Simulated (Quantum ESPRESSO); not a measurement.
# SrFeO3: magnetism against volume, part 2 of 2

Wanted: the trend of the moments of SrFeO3 with volume.

Quantum ESPRESSO 7.5; PBE with U = 4.5 eV on Fe d (ortho-atomic projectors); plane waves with GBRV 1.5 PBE potentials, no spin-orbit coupling.

So far, absolute magnetization (μB): step 2 (volume 0.92, ferro +) 4.2.

### Step 4. Volume 0.92, no spin polarisation

Input file pw.in:

```
&CONTROL
  calculation = 'scf'
  prefix = 'pwscf'
  outdir = './tmp'
  pseudo_dir = './pseudo'
  disk_io = 'nowf'
  tprnfor = .true.
  tstress = .true.
/
&SYSTEM
  ibrav = 0
  nat = 5
  ntyp = 3
  ecutwfc = 40
  ecutrho = 280
  nbnd = 31
  occupations = 'smearing'
  smearing = 'fd'
  degauss = 0.00367493
/
&ELECTRONS
  conv_thr = 1d-08
  electron_maxstep = 150
  mixing_beta = 0.3
/
ATOMIC_SPECIES
Sr     87.6200 sr_pbe_v1.uspp.F.UPF
Fe     55.8450 fe_pbe_v1.5.uspp.F.UPF
O      15.9990 o_pbe_v1.2.uspp.F.UPF
CELL_PARAMETERS angstrom
   3.7238615130    0.0000000000    0.0000000000
   0.0000000000    3.7238615130    0.0000000000
   0.0000000000    0.0000000000    3.7238615130
ATOMIC_POSITIONS crystal
Sr      0.0000000000    0.0000000000    0.0000000000
Fe      0.5000000000    0.5000000000    0.5000000000
O       0.0000000000    0.5000000000    0.5000000000
O       0.5000000000    0.0000000000    0.5000000000
O       0.5000000000    0.5000000000    0.0000000000
K_POINTS automatic
6 6 6 0 0 0
HUBBARD {ortho-atomic}
U Fe-3d 4.5000
```

Run with:

```sh
$ OMP_NUM_THREADS=1 mpirun -n 2 pw.x -nk 2 -in pw.in > pw.out
```

What it wrote:

```text
     [... lines left out ...]
Program PWSCF v.7.5 starts
     [... lines left out ...]
     number of atoms/cell      =            5
     [... lines left out ...]
     number of electrons       =        44.00
     number of Kohn-Sham states=           31
     kinetic-energy cutoff     =      40.0000  Ry
     charge density cutoff     =     280.0000  Ry
     scf convergence threshold =      1.0E-08
     [... lines left out ...]
     48 Sym. Ops., with inversion, found
     [... lines left out ...]
     number of k points=    20  Fermi-Dirac smearing, width (Ry)=  0.0037
     [... lines left out ...]
     iteration # 12     ecut=    40.00 Ry     beta= 0.30
     [... lines left out ...]
     Tr[ns(  2)] =   6.12708
     [... lines left out ...]
     the Fermi energy is    11.7485 ev
!    total energy              =    -417.28811308 Ry
     estimated scf accuracy    <          3.3E-09 Ry
     smearing contrib. (-TS)   =      -0.00496857 Ry
     [... lines left out ...]
     convergence has been achieved in  12 iterations
     [... lines left out ...]
     Total force =     0.000000     Total SCF correction =     0.000000
     [... lines left out ...]
          total   stress  (Ry/bohr**3)                   (kbar)     P=      133.49
     [... lines left out ...]
```

Elapsed: 12 s, on 2 MPI ranks of Intel Xeon Platinum 8375C at 2.90GHz (Ice Lake), shared host; peak memory 0.21 GiB; 24 s of CPU time.

Numbers from this step:

```
smearing term TS : 0.06760 eV
pressure         : 13.35 GPa
final state      : non-magnetic (no spin polarisation)
```

### Step 5. Volume 1.08, ferro +

pw.in, as its differences from that of step 4:

```diff
@@ -15,3 +15,3 @@
   ecutrho = 280
-  nbnd = 31
+  nbnd = 33
   occupations = 'smearing'
@@ -19,2 +19,6 @@
   degauss = 0.00367493
+  nspin = 2
+  starting_magnetization(1) = 0
+  starting_magnetization(2) = 0.25
+  starting_magnetization(3) = 0
 /
@@ -30,5 +34,5 @@
 CELL_PARAMETERS angstrom
-   3.7238615130    0.0000000000    0.0000000000
-   0.0000000000    3.7238615130    0.0000000000
-   0.0000000000    0.0000000000    3.7238615130
+   3.9283076945    0.0000000000    0.0000000000
+   0.0000000000    3.9283076945    0.0000000000
+   0.0000000000    0.0000000000    3.9283076945
 ATOMIC_POSITIONS crystal
```

What it wrote:

```text
     [... lines left out ...]
Program PWSCF v.7.5 starts
     [... lines left out ...]
     number of atoms/cell      =            5
     [... lines left out ...]
     number of electrons       =        44.00
     number of Kohn-Sham states=           33
     kinetic-energy cutoff     =      40.0000  Ry
     charge density cutoff     =     280.0000  Ry
     scf convergence threshold =      1.0E-08
     [... lines left out ...]
     48 Sym. Ops., with inversion, found
     [... lines left out ...]
     number of k points=    20  Fermi-Dirac smearing, width (Ry)=  0.0037
     [... lines left out ...]
     iteration # 12     ecut=    40.00 Ry     beta= 0.30
     [... lines left out ...]
     Magnetic moment per site  (integrated on atomic sphere of radius R)
     atom   1 (R=0.292)  charge=  7.6172  magn=  0.0045
     atom   2 (R=0.206)  charge= 12.8904  magn=  3.6228
     atom   3 (R=0.206)  charge=  5.3644  magn=  0.0623
     atom   4 (R=0.206)  charge=  5.3644  magn=  0.0623
     atom   5 (R=0.206)  charge=  5.3644  magn=  0.0623
     [... lines left out ...]
     Tr[ns(  2)] (up, down, total) =   4.79830  0.90490  5.70319
     [... lines left out ...]
     the Fermi energy is     9.4911 ev
!    total energy              =    -417.49926115 Ry
     estimated scf accuracy    <          5.1E-09 Ry
     smearing contrib. (-TS)   =      -0.00076403 Ry
     [... lines left out ...]
     total magnetization       =     4.16 Bohr mag/cell
     absolute magnetization    =     4.42 Bohr mag/cell
     convergence has been achieved in  12 iterations
     [... lines left out ...]
     Total force =     0.000000     Total SCF correction =     0.000000
     [... lines left out ...]
          total   stress  (Ry/bohr**3)                   (kbar)     P=      -20.45
     [... lines left out ...]
```

It took 23 s on 2 MPI ranks; peak memory 0.34 GiB; 46 s of CPU time.

Read from the output:

- smearing term TS: 0.01040 eV
- pressure: -2.046 GPa
- magnetization: 4.16 μB
- absolute magnetization: 4.415 μB
- final state: ferromagnetic
- largest moment: 3.623 μB

### Step 6. An input with a fault

As a test, an input with a fault in it is run.

pw.in, as its differences from that of step 5:

```diff
@@ -18,3 +18,2 @@
   smearing = 'fd'
-  degauss = 0.00367493
   nspin = 2
@@ -26,3 +25,3 @@
   conv_thr = 1d-08
-  electron_maxstep = 150
+  electron_maxstep = 60
   mixing_beta = 0.3
@@ -34,5 +33,5 @@
 CELL_PARAMETERS angstrom
-   3.9283076945    0.0000000000    0.0000000000
-   0.0000000000    3.9283076945    0.0000000000
-   0.0000000000    0.0000000000    3.9283076945
+   3.8288137933    0.0000000000    0.0000000000
+   0.0000000000    3.8288137933    0.0000000000
+   0.0000000000    0.0000000000    3.8288137933
 ATOMIC_POSITIONS crystal
```

What it wrote:

```text
     [... lines left out ...]
Program PWSCF v.7.5 starts
     Error in routine  set_occupations (1):
      smearing requires a value for gaussian broadening (degauss)
 %%%%%%%%%%%%%%%%%%%%%%%%%%%%%%%%%%%%%%%%%%%%%%%%%%%%%%%%%%%%%%%%%%%%%%%%%%%%%%
     stopping ...
```

Elapsed: 0.6 s, on 2 MPI ranks; peak memory 0.05 GiB.

The input was rejected at the start.

The program's message: “set_occupations (1): smearing requires a value for gaussian broadening (degauss)”

The fault put into the input: smearing without a width.

### Step 7. The series

The runs not shown differ from these in the moved quantity alone.

States, by row:

```csv
volume,ferro +,"antiferro q=(0,1/2,1/2) +-",no spin polarisation
0.92,ferromagnetic,antiferromagnetic,non-magnetic
0.96,ferromagnetic,antiferromagnetic,non-magnetic
1,ferromagnetic,antiferromagnetic,non-magnetic
1.04,ferromagnetic,antiferromagnetic,non-magnetic
1.08,ferromagnetic,antiferromagnetic,non-magnetic
```

Largest site moment against volume:

```csv
volume (factor),ferro + (μB),"antiferro q=(0,1/2,1/2) +- (μB)"
0.9200,3.38,3.26
0.9600,3.45,3.34
1.0000,3.51,3.42
1.0400,3.56,3.51
1.0800,3.62,3.59
```

Table of energy less that of the parallel start by volume; values in meV a seeded atom:

```csv
volume (factor),"antiferro q=(0,1/2,1/2) +-",no spin polarisation
0.9200,196,2273
0.9600,200,2461
1.0000,198,2626
1.0400,189,2772
1.0800,174,2902
```

The energy over the lowest by volume; values in meV an atom:

```csv
volume (factor),ferro +,"antiferro q=(0,1/2,1/2) +-",no spin polarisation
0.9200,120,159,575
0.9600,57.0,96.9,549
1.0000,19.0,58.7,544
1.0400,1.47,39.3,556
1.0800,0,34.8,580
```

### Step 8. Results

```json
{
 "moment, parallel start": "3.38 to 3.62 μB",
 "states met from these starts": "antiferromagnetic and ferromagnetic"
}
```

**Reading.** The moment of the parallel start goes from 3.38 μB at 0.92 to 3.62 μB at 1.08. The net moment of the cell goes from 4.02 to 4.16 μB. The radius of the spheres follows the nearest distance, so part of the change of the site moments is the spheres'. The largest moment of the start antiferro q=(0,1/2,1/2) +- lies between 3.26 and 3.59 μB. The start antiferro q=(0,1/2,1/2) +- lies over the parallel one at every finished point, by 174 to 200 meV a seeded atom.

[Logs and program files are shortened in this print: banners, set-up blocks, solver, clock and traceback lines can be left out without a mark of their own.]

[Logs are printed without paths, hosts, clocks, repeated set-up lines and the standing remarks that a program may print on its own settings, such as how far it seeks lower states.]

[Hosts, paths, dates, database ids (printed as entryN), source tags and the programs' standing remarks are cut or masked in the printed files.]

[Where a cell is said to come from a database of computed structures, the database is the Materials Project.]
